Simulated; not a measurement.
## ZnS (F-43m): energy less the reference against strain, fitted and tested on a withheld row

The database entry behind the starting cell differs from later determinations by our own check (about 0.1 % short), so it need not match the best structure at ambient conditions.

System: ZnS (F-43m), 1 S and 1 Zn in the cell. From the study “ZnS (F-43m): modes against uniaxial strain along [110]”.

Method: DFT LDA, scalar-relativistic, plane waves, PAW; PAW set soft_1. Settings shared by all rows: cutoff 420 eV. The PAW files were made for PBE; the program adapts parts of them to the functional of the run, but their partial waves stay those of PBE, an approximation that was not tested in this session. Only the zone centre was solved, so an instability at another wavevector cannot show here.

Stress is positive in compression; energies are extrapolated to zero smearing, and E0 is that at rest; the edges not held and the atoms are relaxed in each cell.

The table, with one value held back:

```csv
strain (%),energy less the reference (meV/atom)
-4,10.01
-3,5.55
-2,2.43
-1,?
0,0.00
1,0.59
2,2.32
3,5.13
4,8.99
```

Q: Choose a law, fit it, and give the withheld energy less the reference (strain = -1 %).

**Law.** Counted from rest, the energy starts with the square of the strain, and a cubic term holds the first anharmonic part. In symbols, E = c2 x² + c3 x³, x in %, with energy less the reference in meV/atom.

**Fit.** Least squares on 7 rows gives c2 = 0.59366 and c3 = -0.0079255.

```csv
strain (%),computed,fit,computed − fit
-4,10.01,10.006,0.004
-3,5.55,5.557,-0.007
-2,2.43,2.438,-0.008
1,0.59,0.586,0.004
2,2.32,2.311,0.009
3,5.13,5.129,0.001
4,8.99,8.991,-0.001
```

The cubic term is negative, so stretching costs less than compression of the same size.

**Prediction.** At strain = -1 % the law predicts 0.602 meV/atom. The computed value is 0.60 meV/atom, within one unit of its last digit of the prediction. The row lies between fitted rows, so this is an interpolation. The miss is of the size of the rounding of the printed values.

Measured cost of this study's runs, whether or not they are used above (LDA, ZnS, 2 atoms, cutoff 420 eV), all on 4 threads of Arm Neoverse V1, shared host:

| run | k-mesh | runs | wall time |
| --- | --- | --- | --- |
| cell relaxation | 10×10×10 | 1 | 4.4 s |
| cell relaxation | 12×12×12 | 9 | 3.8 to 24 s each |
| DFPT phonons | 12×12×12 | 9 | 30 to 32 s each |

[Logs are printed without paths, hosts, clocks, repeated set-up lines and the standing remarks that a program may print on its own settings, such as how far it seeks lower states.]

[Hosts, paths, dates, database ids (printed as entryN), source tags and the programs' standing remarks are cut or masked in the printed files.]
